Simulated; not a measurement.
**What do other settings change for liquid aqueous KCl at 333 K (171 atoms)?**

Density of this cell: 1.20 g/cm³. The cell holds 171 atoms: 53 O, 106 H, 6 K and 6 Cl. Its edges and angles: a = 12.480 Å, b = 12.480 Å, c = 12.480 Å, α = 90.0°, β = 90.0°, γ = 90.0°. 53 H2O, 6 K+, 6 Cl- placed at random, at 1.2 g/cm³; overlaps pushed apart, then 10 ps at 433 K with Joung-Cheatham ions (J. Phys. Chem. B 112, 9020 (2008)); SPC/E water (Berendsen, Grigera and Straatsma, J. Phys. Chem. 91, 6269 (1987)). Snapshot after 20 ps at 333 K and fixed volume. The starting density is a measured one.

Geometry: as built.

Reference run: Kohn-Sham DFT, PBE, PAW (set soft_2), plane waves, cutoff 420 eV, Γ point, gaussian smearing of 0.025 eV.

| Quantity | Value |
| --- | --- |
| r.m.s. force component | 0.527 eV/Å |
| pressure | -1.545 GPa |
| gap (highest filled to lowest empty level) | 3.813 eV |
| SCF cycles | 9 |
| time | 3.5 s on 1 × NVIDIA H100 80GB HBM3 with 10 threads of AMD EPYC 7R13 (Zen 3), shared host |

**Question.** The same geometry is run again with each of these changes. How far do the results move, and how long does each run take?
- functional HSE06
- functional r2SCAN (500 eV)
- functional LDA
- functional PBE0
- functional PBEsol
- functional B3LYP

Each row is set against the plane-wave reference (Kohn-Sham DFT, PBE, PAW (set soft_2), plane waves; r.m.s. force component 0.527 eV/Å). Times are for 1 × NVIDIA H100 80GB HBM3 with 10 threads of AMD EPYC 7R13 (Zen 3), shared host. The reference's time includes grids, which some other runs skip.

```csv
run,"Δ force, r.m.s. (meV/Å)",share of r.m.s. force (%),Δ pressure (GPa),Δ gap (eV),cycles,time,host memory (GiB),planned on the GPU (GiB)
reference,-,-,-,-,9,3.5 s,1.3,5.1
functional HSE06,346,65.6,-1.92,1.80,15,25 s,5.1,5.8
functional r2SCAN (500 eV),256,48.6,-2.02,0.610,9,3.8 s,1.6,5.9
functional LDA,167,31.7,-1.86,-0.346,10,2.5 s,1.3,5.1
functional PBE0,347,65.8,-1.94,2.57,16,25 s,5.1,5.8
functional PBEsol,97.6,18.5,-0.670,-0.0634,9,2.7 s,1.3,5.1
functional B3LYP,314,59.6,-1.22,2.02,30,25 s,5.2,5.8
```

Among the changes of functional, dispersion, potentials or spin set against this reference, functional PBE0 moves the forces most, by 347 meV/Å r.m.s. (66 %). The gap changes by +1.80 eV with HSE06. 

[Logs are printed without paths, hosts, clocks, repeated set-up lines and the standing remarks that a program may print on its own settings, such as how far it seeks lower states.]

[Hosts, paths, dates, database ids (printed as entryN), source tags and the programs' standing remarks are cut or masked in the printed files.]
